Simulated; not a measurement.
**The energy per atom of MgP2O6 (C2/c)**

Wanted: MgP2O6 (C2/c) at rest, in the settings of the defect cells.

Program: an electronic-structure code. Level of theory: plane-wave PAW DFT, r2SCAN; relaxation of a reference phase for chemical potentials; PAW set soft_1. Results are calculated unless marked as measured.

### Step 1. The structure

It takes space group C2/c (No. 15, monoclinic). Conventional cell: a = 11.734 Å, b = 8.245 Å, c = 9.945 Å, α = 90.00°, β = 119.11°, γ = 90.00°. Nearest to Mg lie 6 O at 1.99 to 2.15 Å. Nearest to Mg lie 6 O at 2.00 to 2.09 Å. Nearest to P lie 4 O at 1.46 to 1.60 Å. O has 1 P at 1.46 Å and 1 Mg at 1.99 Å nearest. O has 1 P at 1.51 Å and 2 Mg at 2.09 to 2.15 Å nearest. Farther neighbours and most contacts between anions are not listed.

### Step 2. Reference phase

Cell and atoms are relaxed together, until forces and stress fall under their thresholds.

r2scan/input.yaml reads:

```yaml
crystal:
  lattice:
    - [5.8669907, -4.1226553, 0.0]
    - [5.8669907, 4.1226553, 0.0]
    - [-4.8375218, 0.0, 8.6893033]
  atoms:
    - { symbol: Mg, position: [0.05383848, 0.94616152, 0.25] }
    - { symbol: Mg, position: [0.94616152, 0.05383848, 0.75] }
    - { symbol: Mg, position: [0.5, 0.0, 0.5] }
    - { symbol: Mg, position: [0.0, 0.5, 0.0] }
    - { symbol: P, position: [0.74642734, 0.27060674, 0.47602518] }
    - { symbol: P, position: [0.72939326, 0.25357266, 0.02397482] }
    - { symbol: P, position: [0.25357266, 0.72939326, 0.52397482] }
    - { symbol: P, position: [0.27060674, 0.74642734, 0.97602518] }
    - { symbol: P, position: [0.68813612, 0.70708848, 0.19684621] }
    - { symbol: P, position: [0.29291152, 0.31186388, 0.30315379] }
    - { symbol: P, position: [0.31186388, 0.29291152, 0.80315379] }
    - { symbol: P, position: [0.70708848, 0.68813612, 0.69684621] }
    - { symbol: O, position: [0.90956458, 0.14817024, 0.40321887] }
    - { symbol: O, position: [0.85182976, 0.09043542, 0.09678113] }
    - { symbol: O, position: [0.09043542, 0.85182976, 0.59678113] }
    - { symbol: O, position: [0.14817024, 0.90956458, 0.90321887] }
    - { symbol: O, position: [0.7088232, 0.19325685, 0.58138991] }
    - { symbol: O, position: [0.80674315, 0.2911768, 0.91861009] }
    - { symbol: O, position: [0.2911768, 0.80674315, 0.41861009] }
    - { symbol: O, position: [0.19325685, 0.7088232, 0.08138991] }
    - { symbol: O, position: [0.78763647, 0.49914724, 0.56510423] }
    - { symbol: O, position: [0.50085276, 0.21236353, 0.93489577] }
    - { symbol: O, position: [0.21236353, 0.50085276, 0.43489577] }
    - { symbol: O, position: [0.49914724, 0.78763647, 0.06510423] }
    - { symbol: O, position: [0.65354346, 0.8147222, 0.34736644] }
    - { symbol: O, position: [0.1852778, 0.34645654, 0.15263356] }
    - { symbol: O, position: [0.34645654, 0.1852778, 0.65263356] }
    - { symbol: O, position: [0.8147222, 0.65354346, 0.84736644] }
    - { symbol: O, position: [0.87965936, 0.71788593, 0.17575185] }
    - { symbol: O, position: [0.28211407, 0.12034064, 0.32424815] }
    - { symbol: O, position: [0.12034064, 0.28211407, 0.82424815] }
    - { symbol: O, position: [0.71788593, 0.87965936, 0.67575185] }
    - { symbol: O, position: [0.68509096, 0.46923561, 0.15327701] }
    - { symbol: O, position: [0.53076439, 0.31490904, 0.34672299] }
    - { symbol: O, position: [0.31490904, 0.53076439, 0.84672299] }
    - { symbol: O, position: [0.46923561, 0.68509096, 0.65327701] }
basis:
  ecutwfc: 500
  xc_grid: 2
hamiltonian:
  xc: r2scan
  pseudopotentials: { kind: paw, paw: { folder: soft_1 } }
kpoints:
  mp_grid: { grid: [4, 4, 3] }
scf:
  occupations: { method: fermi_dirac, width: 0.01 }
  max_iter: 150
output:
  forces: true
  stress: true
relax:
  f_tol: 0.01
  max_steps: 60
  cell: {}
checkpoint:
  write: "../r2scan.run"
  compress: false
  write_wavefunctions: false
  write_every: 100000
```

Started as:

```
$ dft run input.yaml --threads 4 --pin off --max-ram 6594MiB --backend cpu --events-out ev --progress --plain --runs-dir out
```

Numbers of over 12 decimals in the logs are rounded to 6 here.

Log:

```text
[... repeated set-up lines and file paths are left out, and long positions are rounded to six places ...]
Engine: dft, aarch64-unknown-linux-gnu
Pseudopotentials: kind: paw
Pseudopotential: Mg, paw, valence charge 10, recommended cutoff 500 eV (meta_gga), soft_1/Mg.paw
Pseudopotential: P, paw, valence charge 5, recommended cutoff 500 eV (meta_gga), soft_1/P.paw
Pseudopotential: O, paw, valence charge 6, recommended cutoff 500 eV (meta_gga), soft_1/O.paw
Functional definition: r2SCAN
  parameter k0 = 0.174
  parameter k1 = 0.065
  parameter a1 = 4.9479
  exchange = r2scan_x(k0 = k0, k1 = k1, a1 = a1)
  correlation = r2scan_c
Crystal: 36 atoms, lattice volume = 420.346 Å³
Basis set: ecut = 500 eV, 10651 PW (Γ), exchange–correlation on 108×108×150 points (8 copies of the dense FFT grid, shifted against one another)
Bands: 148, of which v1, the nominal top of the filled ones, is band 112 counted from 1 (111 counted from 0)
Symmetry: 4 space group operations
Space group: C2/c (ITA 15), of the structure as read, at distance tolerance 7.5e-5 Å
k-points: 17 of 48
Non-local potential: Mg, projectors of the file, l = 0: 3, l = 1: 2, l = 2: 1
Non-local potential: P, projectors of the file, l = 0: 2, l = 1: 2, l = 2: 1
Non-local potential: O, projectors of the file, l = 0: 2, l = 1: 2, l = 2: 1
PAW form: soft (Blöchl's): semilocal exchange-correlation on the pseudo side does not see the compensation charge
PAW frozen core: Mg, regenerated for the run's functional (the file was generated under x = pbe(κ = 0.804, μ = 0.219515), c = pbe(β = 0.066725))
PAW frozen core: P, regenerated for the run's functional (the file was generated under x = pbe(κ = 0.804, μ = 0.219515), c = pbe(β = 0.066725))
PAW frozen core: O, regenerated for the run's functional (the file was generated under x = pbe(κ = 0.804, μ = 0.219515), c = pbe(β = 0.066725))
PAW one-centre angular grid: Mg, 302 points (default); XC on 224 Gauss nodes
PAW one-centre angular grid: P, 302 points (default); XC on 160 Gauss nodes
PAW one-centre angular grid: O, 302 points (default); XC on 160 Gauss nodes
Initial density: superposition of atomic densities (chi_scale 0.1, normalization cell, long waves kept (reshape's long-wave potential 0.36 eV rms))
Initial wavefunctions: pseudopotential atomic-orbital guess
Functional: x = r2scan, c = r2scan; τ floored in thin density (d = 2e-4 eV/Å³)
SCF iter   1: F=—  HF=-27471.638183 eV  |F-HF|=—  |Δ(HF+E_count)|=         —  Δρ=1.26e-1  dr2=7.12e1  dr2_τ=6.78e0  ethr=3.10e-3  ⟨swp⟩=7.0  Hψ=11836  notcnv=0  defer=167
preconditioner: auto → Resta (q_TF=auto, 2.457 Å⁻¹)  ε∞=2.7  [insulator: Δε(μ)=6.537 eV  Ē_g=19.176 eV  σ=0.010 eV  W_gap=1.00  n_scr=108 (ndim 8)  ℏωp=25.1 eV  f_vac=0.059  D(μ)=0.00/eV (n_scr^D=0)  ε∞_Penn≈2.7]
SCF iter   2: F=—  HF=-27455.517872 eV  |F-HF|=—  |Δ(HF+E_count)|=    1.61e1  Δρ=4.88e-2  dr2=7.07e0  dr2_τ=1.36e0  ethr=3.10e-3  ⟨swp⟩=4.6  Hψ=5402  notcnv=0  defer=507
SCF iter   3: F=—  HF=-27455.750198 eV  |F-HF|=—  |Δ(HF+E_count)|=   2.32e-1  Δρ=2.10e-2  dr2=1.44e0  dr2_τ=9.17e-2  ethr=3.10e-3  ⟨swp⟩=4.9  Hψ=4634  notcnv=0  defer=205
automatic band count: iteration 3 solves 130 bands in place of 148: the levels show a gap, and the empty bands left out lie too high to hold charge; the band table lists the bands solved (type scf.n_extra_bands for more)
SCF iter   4: F=—  HF=-27455.820676 eV  |F-HF|=—  |Δ(HF+E_count)|=   7.05e-2  Δρ=4.45e-3  dr2=6.53e-2  dr2_τ=8.90e-3  ethr=6.44e-4  ⟨swp⟩=5.8  Hψ=4926  notcnv=0  defer=205
SCF iter   5: F=—  HF=-27455.822451 eV  |F-HF|=—  |Δ(HF+E_count)|=   1.78e-3  Δρ=1.84e-3  dr2=9.91e-3  dr2_τ=1.55e-3  ethr=2.92e-5  ⟨swp⟩=4.8  Hψ=4501  notcnv=0  defer=202
SCF iter   6: F=—  HF=-27455.822806 eV  |F-HF|=—  |Δ(HF+E_count)|=   3.55e-4  Δρ=4.75e-4  dr2=8.67e-4  dr2_τ=7.86e-5  ethr=4.42e-6  ⟨swp⟩=3.2  Hψ=4032  notcnv=0  defer=202
SCF iter   7: F=—  HF=-27455.823435 eV  |F-HF|=—  |Δ(HF+E_count)|=   6.30e-4  Δρ=1.63e-4  dr2=9.18e-5  dr2_τ=9.45e-6  ethr=3.87e-7  ⟨swp⟩=3.1  Hψ=4623  notcnv=0  defer=202
SCF iter   8: F=—  HF=-27455.823782 eV  |F-HF|=—  |Δ(HF+E_count)|=   3.46e-4  Δρ=6.34e-5  dr2=1.36e-5  dr2_τ=1.49e-6  ethr=4.10e-8  ⟨swp⟩=2.3  Hψ=3581  notcnv=0  defer=202
SCF iter   9: F=—  HF=-27455.823789 eV  |F-HF|=—  |Δ(HF+E_count)|=   7.29e-6  Δρ=1.34e-5  dr2=8.93e-7  dr2_τ=3.82e-8  ethr=6.09e-9  ⟨swp⟩=2.9  Hψ=3214  notcnv=0  defer=202
SCF iter  10: F=-27455.823790 eV  HF=-27455.823790 eV  |F-HF|=1.01e-8  |Δ(HF+E_count)|=   9.48e-7  Δρ=2.73e-6  dr2=3.30e-8  dr2_τ=1.64e-9  ethr=4.46e-11  ⟨swp⟩=6.0  Hψ=9024  notcnv=0
SCF 1 converged in 10 iterations: F = -27455.823790 eV  dr2 = 3.30e-8
  greatest PAW one-centre occupation: 1.000 electrons in one spin orbital (limit 2), on the Mg atom at site 3 (counted from 0), in its partial waves of l = 0
relax step   1: F+E_penalty+E_count = -27455.82378978 eV  Δ(F+E_penalty+E_count) = +0.000e0 eV  max|allowed force component| = 2.223e-1 eV/Å  Δτ_max = 0.0000 Å  P = +1.566 GPa  Ω = 420.346 Å³  (10 SCF iters, dr2 threshold 1.00e-7 eV, accepted)
[... the SCF cycles and remarks between the steps are left out from here to the last step ...]
relax step   2: F+E_penalty+E_count = -27455.83585949 eV  Δ(F+E_penalty+E_count) = -1.207e-2 eV  max|allowed force component| = 1.135e-1 eV/Å  Δτ_max = 0.0030 Å  P = +0.833 GPa  Ω = 422.037 Å³  energy of the carried Pulay correction = -9.745e-4 eV  (5 SCF iters, dr2 threshold 3.60e-6 eV, accepted)
relax step   3: F+E_penalty+E_count = -27455.84047049 eV  Δ(F+E_penalty+E_count) = -4.611e-3 eV  max|allowed force component| = 3.562e-2 eV/Å  Δτ_max = 0.0042 Å  P = -0.008 GPa  Ω = 424.061 Å³  energy of the carried Pulay correction = -2.133e-3 eV  (5 SCF iters, dr2 threshold 2.34e-6 eV, accepted)
relax step   4: F+E_penalty+E_count = -27455.84109527 eV  Δ(F+E_penalty+E_count) = -6.248e-4 eV  max|allowed force component| = 2.160e-2 eV/Å  Δτ_max = 0.0144 Å  P = +0.004 GPa  Ω = 423.863 Å³  energy of the carried Pulay correction = -2.020e-3 eV  (7 SCF iters, dr2 threshold 7.93e-8 eV, accepted)
relax step   5: F+E_penalty+E_count = -27455.84138919 eV  Δ(F+E_penalty+E_count) = -2.939e-4 eV  max|allowed force component| = 8.581e-3 eV/Å  Δτ_max = 0.0021 Å  P = +0.001 GPa  Ω = 423.732 Å³  energy of the carried Pulay correction = -1.945e-3 eV  (6 SCF iters, dr2 threshold 2.92e-8 eV, accepted)
Initial wavefunctions: pseudopotential atomic-orbital guess (no wavefunctions were taken with the density)
iter 1 solved again at ethr=9.00e-8 eV; its pass at ethr=3.10e-3 eV (dr2=2.01e-4 eV) is discarded
SCF iter   1: F=—  HF=-27455.842931 eV  |F-HF|=—  |Δ(HF+E_count)|=         —  Δρ=5.76e-5  dr2=4.93e-7  dr2_τ=1.10e-6  ethr=9.00e-8  ⟨swp⟩=6.1  Hψ=22890  notcnv=0
SCF iter   2: F=—  HF=-27455.843333 eV  |F-HF|=—  |Δ(HF+E_count)|=   4.02e-4  Δρ=2.91e-5  dr2=1.32e-7  dr2_τ=1.65e-6  ethr=2.20e-10  ⟨swp⟩=3.1  Hψ=5281  notcnv=0
SCF iter   3: F=—  HF=-27455.843330 eV  |F-HF|=—  |Δ(HF+E_count)|=   2.80e-6  Δρ=2.14e-6  dr2=7.73e-9  dr2_τ=4.13e-9  ethr=5.90e-11  ⟨swp⟩=2.0  Hψ=4148  notcnv=0
SCF iter   4: F=-27455.843330 eV  HF=-27455.843330 eV  |F-HF|=3.64e-12  |Δ(HF+E_count)|=   3.04e-9  Δρ=3.68e-7  dr2=2.68e-10  dr2_τ=1.29e-10  ethr=1.00e-12  ⟨swp⟩=4.8  Hψ=10735  notcnv=0
SCF 6 converged in 4 iterations: F = -27455.843330 eV  dr2 = 2.68e-10
relax step   6: F+E_penalty+E_count = -27455.84333006 eV  Δ(F+E_penalty+E_count) = -1.941e-3 eV  max|allowed force component| = 8.594e-3 eV/Å  Δτ_max = 0.0000 Å  P = -0.003 GPa  Ω = 423.732 Å³  stress off target by 1.58e-2 GPa  SCF on the basis re-selected at this cell (its energy is not comparable with the rows above)  (4 SCF iters)
basis re-selected at this cell: Δ(F+E_penalty+E_count) = -1.941e-3 eV, ΔP = -0.004 GPa vs the last step (what re-selecting the basis moved, of the pressure what is left beyond the Pulay correction that the steps carried, after the strain that the cell walked [...]
SCF converged after 4 iterations
Free energy (F): -27455.843330 eV
Harris-Foulkes:  -27455.843330 eV  (|F-HF|=3.64e-12)
Internal energy: -27455.843330 eV  (E = F + TS)
E sigma→0 (E₀):  -27455.843330 eV
Fermi energy:    6.396256 eV
--- Per-component energies (eV) ---
  E_band       = -2323.099369
  E_kinetic    = 5050.606047
  E_local      = -18880.071018  (includes V_loc(G=0)·N_el)
  E_nonlocal   = 2251.793554
  E_hartree    = 6814.658262
  E_xc         = -2382.214661
  E_vxc        = -3182.539073  (∫ρ·V_xc dr)
  E_paw        = -9715.388175  (= ΣΔE_a)
  E_vpaw       = -1395.863135  (= ΣTr[D̂ρ^β])
  E_aug_tail   = 0.006634  (compensation charges beyond the density's cutoff)
  E_vtau       = 203.650879  (kinetic-family band-sum trace: ∫τ·v_τ [+ j·A + Jᵃ·Aᵃ] dr)
  E_ewald      = -10593.635816
  E_core_change = -1.598157  (= ΣΔE_core)
  E_smearing   = -0.000000  (= −TS)
  E_closure    = 0.000000  (closes the sum)
  Σ components = -27455.843330   (vs F -27455.843330, Δ=0.00e0)
--- Forces (eV/Å), atoms counted from 1 ---
  atom   1  Mg    -0.00000000    -0.00222331     0.00000000
  atom   2  Mg     0.00000000     0.00222331     0.00000000
  atom   3  Mg     0.00000000     0.00000000     0.00000000
  atom   4  Mg     0.00000000     0.00000000    -0.00000000
  atom   5  P      0.00026741     0.00345846     0.00103477
  atom   6  P     -0.00026741     0.00345846    -0.00103477
  atom   7  P     -0.00026741    -0.00345846    -0.00103477
  atom   8  P      0.00026741    -0.00345846     0.00103477
  atom   9  P      0.00497860    -0.00859374     0.00067124
  atom  10  P     -0.00497860    -0.00859374    -0.00067124
  atom  11  P     -0.00497860     0.00859374    -0.00067124
  atom  12  P      0.00497860     0.00859374     0.00067124
  atom  13  O     -0.00246205     0.00017732     0.00196058
  atom  14  O      0.00246205     0.00017732    -0.00196058
  atom  15  O      0.00246205    -0.00017732    -0.00196058
  atom  16  O     -0.00246205    -0.00017732     0.00196058
  atom  17  O     -0.00066666    -0.00245236    -0.00417606
  atom  18  O      0.00066666    -0.00245236     0.00417606
  atom  19  O      0.00066666     0.00245236     0.00417606
  atom  20  O     -0.00066666     0.00245236    -0.00417606
  atom  21  O      0.00086293    -0.00141947    -0.00146988
  atom  22  O     -0.00086293    -0.00141947     0.00146988
  atom  23  O     -0.00086293     0.00141947     0.00146988
  atom  24  O      0.00086293     0.00141947    -0.00146988
  atom  25  O     -0.00401729     0.00547318     0.00299554
  atom  26  O      0.00401729     0.00547318    -0.00299554
  atom  27  O      0.00401729    -0.00547318    -0.00299554
  atom  28  O     -0.00401729    -0.00547318     0.00299554
  atom  29  O      0.00014143     0.00125350    -0.00188355
  atom  30  O     -0.00014143     0.00125350     0.00188355
  atom  31  O     -0.00014143    -0.00125350     0.00188355
  atom  32  O      0.00014143    -0.00125350    -0.00188355
  atom  33  O     -0.00013155     0.00138529    -0.00078721
  atom  34  O      0.00013155     0.00138529     0.00078721
  atom  35  O      0.00013155    -0.00138529     0.00078721
  atom  36  O     -0.00013155    -0.00138529    -0.00078721
  max |Σ_I F_I| component: 8.67e-19 eV/Å
--- Stress (GPa, compression-positive) ---
        0.009362       0.000000       0.000004
        0.000000      -0.015793       0.000000
        0.000006       0.000000      -0.002457
  P = ⅓ Tr σ = -0.0030 GPa (-0.030 kbar)
--- Relaxed structure (5 steps of the walk, 5 accepted, 1 SCFs on fresh bases) ---
  F+E_penalty+E_count = -27455.84333006 eV   max|allowed force component| = 8.594e-3 eV/Å   (the final SCF, on the basis selected at the relaxed cell)
  cell:  # Å, volume = 423.7320 Å³
    - [5.874513, -4.131126, -0.000344287]
    - [5.874513, 4.131126, -0.000344287]
    - [-4.844234, 5.067896780321971e-18, 8.730418]
  atoms:
    - { symbol: Mg, position: [0.052635, 0.947365, 0.25] }
    - { symbol: Mg, position: [0.947365, 0.052635, 0.750000] }
    - { symbol: Mg, position: [0.500000, 8.326672684688674e-17, 0.5] }
    - { symbol: Mg, position: [-1.3747344733937295e-17, 0.5, 0.0] }
    - { symbol: P, position: [0.747089, 0.270614, 0.476865] }
    - { symbol: P, position: [0.729386, 0.252911, 0.023135] }
    - { symbol: P, position: [0.252911, 0.729386, 0.523135] }
    - { symbol: P, position: [0.270614, 0.747089, 0.976865] }
    - { symbol: P, position: [0.687450, 0.706632, 0.196613] }
    - { symbol: P, position: [0.293368, 0.312550, 0.303387] }
    - { symbol: P, position: [0.312550, 0.293368, 0.803387] }
    - { symbol: P, position: [0.706632, 0.687450, 0.696613] }
    - { symbol: O, position: [0.909800, 0.148324, 0.403422] }
    - { symbol: O, position: [0.851676, 0.090200, 0.096578] }
    - { symbol: O, position: [0.090200, 0.851676, 0.596578] }
    - { symbol: O, position: [0.148324, 0.909800, 0.903422] }
    - { symbol: O, position: [0.709635, 0.191953, 0.581476] }
    - { symbol: O, position: [0.808047, 0.290365, 0.918524] }
    - { symbol: O, position: [0.290365, 0.808047, 0.418524] }
    - { symbol: O, position: [0.191953, 0.709635, 0.081476] }
    - { symbol: O, position: [0.790331, 0.498463, 0.566581] }
    - { symbol: O, position: [0.501537, 0.209669, 0.933419] }
    - { symbol: O, position: [0.209669, 0.501537, 0.433419] }
    - { symbol: O, position: [0.498463, 0.790331, 0.066581] }
    - { symbol: O, position: [0.653856, 0.812457, 0.347375] }
    - { symbol: O, position: [0.187543, 0.346144, 0.152625] }
    - { symbol: O, position: [0.346144, 0.187543, 0.652625] }
    - { symbol: O, position: [0.812457, 0.653856, 0.847375] }
    - { symbol: O, position: [0.879242, 0.717448, 0.175487] }
    - { symbol: O, position: [0.282552, 0.120758, 0.324513] }
    - { symbol: O, position: [0.120758, 0.282552, 0.824513] }
    - { symbol: O, position: [0.717448, 0.879242, 0.675487] }
    - { symbol: O, position: [0.682879, 0.468597, 0.151540] }
    - { symbol: O, position: [0.531403, 0.317121, 0.348460] }
    - { symbol: O, position: [0.317121, 0.531403, 0.848460] }
    - { symbol: O, position: [0.468597, 0.682879, 0.651540] }
```

It took 3.2 min on 4 threads of Arm Neoverse V1, shared host; peak memory 2.6 GiB.

The steps of the relaxation:

```tsv
step	energy less that of the first step (eV)	largest force component (eV/Å)	pressure (GPa)	volume (Å³)
1	0.0000	0.2223	1.57	420.35
2	-0.0121	0.1135	0.83	422.04
3	-0.0167	0.0356	-0.01	424.06
4	-0.0173	0.0216	0.00	423.86
5	-0.0176	0.0086	0.00	423.73
6*	-0.0195	0.0086	0.00	423.73
```

Relaxation steps marked * repeat the geometry before them on a plane-wave basis chosen anew for their cell, so energy and pressure can jump there.

The run keeps the 4 symmetry operations that it works with, so distortions that break them were not tested.

```tsv
cell as run	before	after	change
a (Å)	7.171	7.182	+0.2 %
b (Å)	7.171	7.182	+0.2 %
c (Å)	9.945	9.984	+0.4 %
α (°)	113.45	113.39	-0.1 %
β (°)	113.45	113.39	-0.1 %
γ (°)	70.19	70.23	+0.1 %
volume (Å³/atom)	11.68	11.77	+0.8 %
```

The atoms that moved most (Å, as changes of fractional coordinates times the final cell):

```tsv
atom	dx	dy	dz	length
O21	0.005	-0.014	0.013	0.020
O23	-0.005	0.014	-0.013	0.020
O24	0.005	0.014	0.013	0.020
O22	-0.005	-0.014	-0.013	0.020
O35	0.008	-0.007	0.015	0.018
O34	0.008	0.007	0.015	0.018
O36	-0.008	-0.007	-0.015	0.018
O33	-0.008	0.007	-0.015	0.018
```

Final coordinates:

```
Mg P O
1.0
     5.87451   -4.13113   -0.00034
     5.87451    4.13113   -0.00034
    -4.84423    0.00000    8.73042
Mg P O
4 8 24
Direct
  0.05264 0.94736 0.25000
  0.94736 0.05264 0.75000
  0.50000 0.00000 0.50000
  0.00000 0.50000 0.00000
  0.74709 0.27061 0.47687
  0.72939 0.25291 0.02313
  0.25291 0.72939 0.52313
  0.27061 0.74709 0.97687
  0.68745 0.70663 0.19661
  0.29337 0.31255 0.30339
  0.31255 0.29337 0.80339
  0.70663 0.68745 0.69661
  0.90980 0.14832 0.40342
  0.85168 0.09020 0.09658
  0.09020 0.85168 0.59658
  0.14832 0.90980 0.90342
  0.70964 0.19195 0.58148
  0.80805 0.29036 0.91852
  0.29036 0.80805 0.41852
  0.19195 0.70964 0.08148
  0.79033 0.49846 0.56658
  0.50154 0.20967 0.93342
  0.20967 0.50154 0.43342
  0.49846 0.79033 0.06658
  0.65386 0.81246 0.34738
  0.18754 0.34614 0.15262
  0.34614 0.18754 0.65262
  0.81246 0.65386 0.84738
  0.87924 0.71745 0.17549
  0.28255 0.12076 0.32451
  0.12076 0.28255 0.82451
  0.71745 0.87924 0.67549
  0.68288 0.46860 0.15154
  0.53140 0.31712 0.34846
  0.31712 0.53140 0.84846
  0.46860 0.68288 0.65154
```

Numbers from this step:

| Item | Value |
| --- | --- |
| energy per atom on the program's zero | -762.6623 eV |

The relaxation ends with a largest force component of 0.0086 eV/Å and a pressure of 0.00 GPa.

### Step 3. Results

```json
{
 "formation energy from Mg (hcp), P (black phosphorus) and O (O2 molecule)": "-2.587 eV/atom",
 "volume per atom, start and end": "11.68 and 11.77 Å³",
 "cell vectors at the end, lengths": "7.182, 7.182, 9.984 Å"
}
```

**Reading.** The cell grew by 0.8 % in volume. First to last step the energy falls by 0.020 eV, across changes of basis; the largest move, 0.020 Å, is that of O21 and 3 other atoms alike. The energy per atom is on the program's own zero and has a meaning only in differences between runs alike.

[Logs are printed without paths, hosts, clocks, repeated set-up lines and the standing remarks that a program may print on its own settings, such as how far it seeks lower states.]

[Elemental Th, Pa, Ac and Ra were run at their measured lattice, without relaxation.]

[Hosts, paths, dates, database ids (printed as entryN), source tags and the programs' standing remarks are cut or masked in the printed files.]
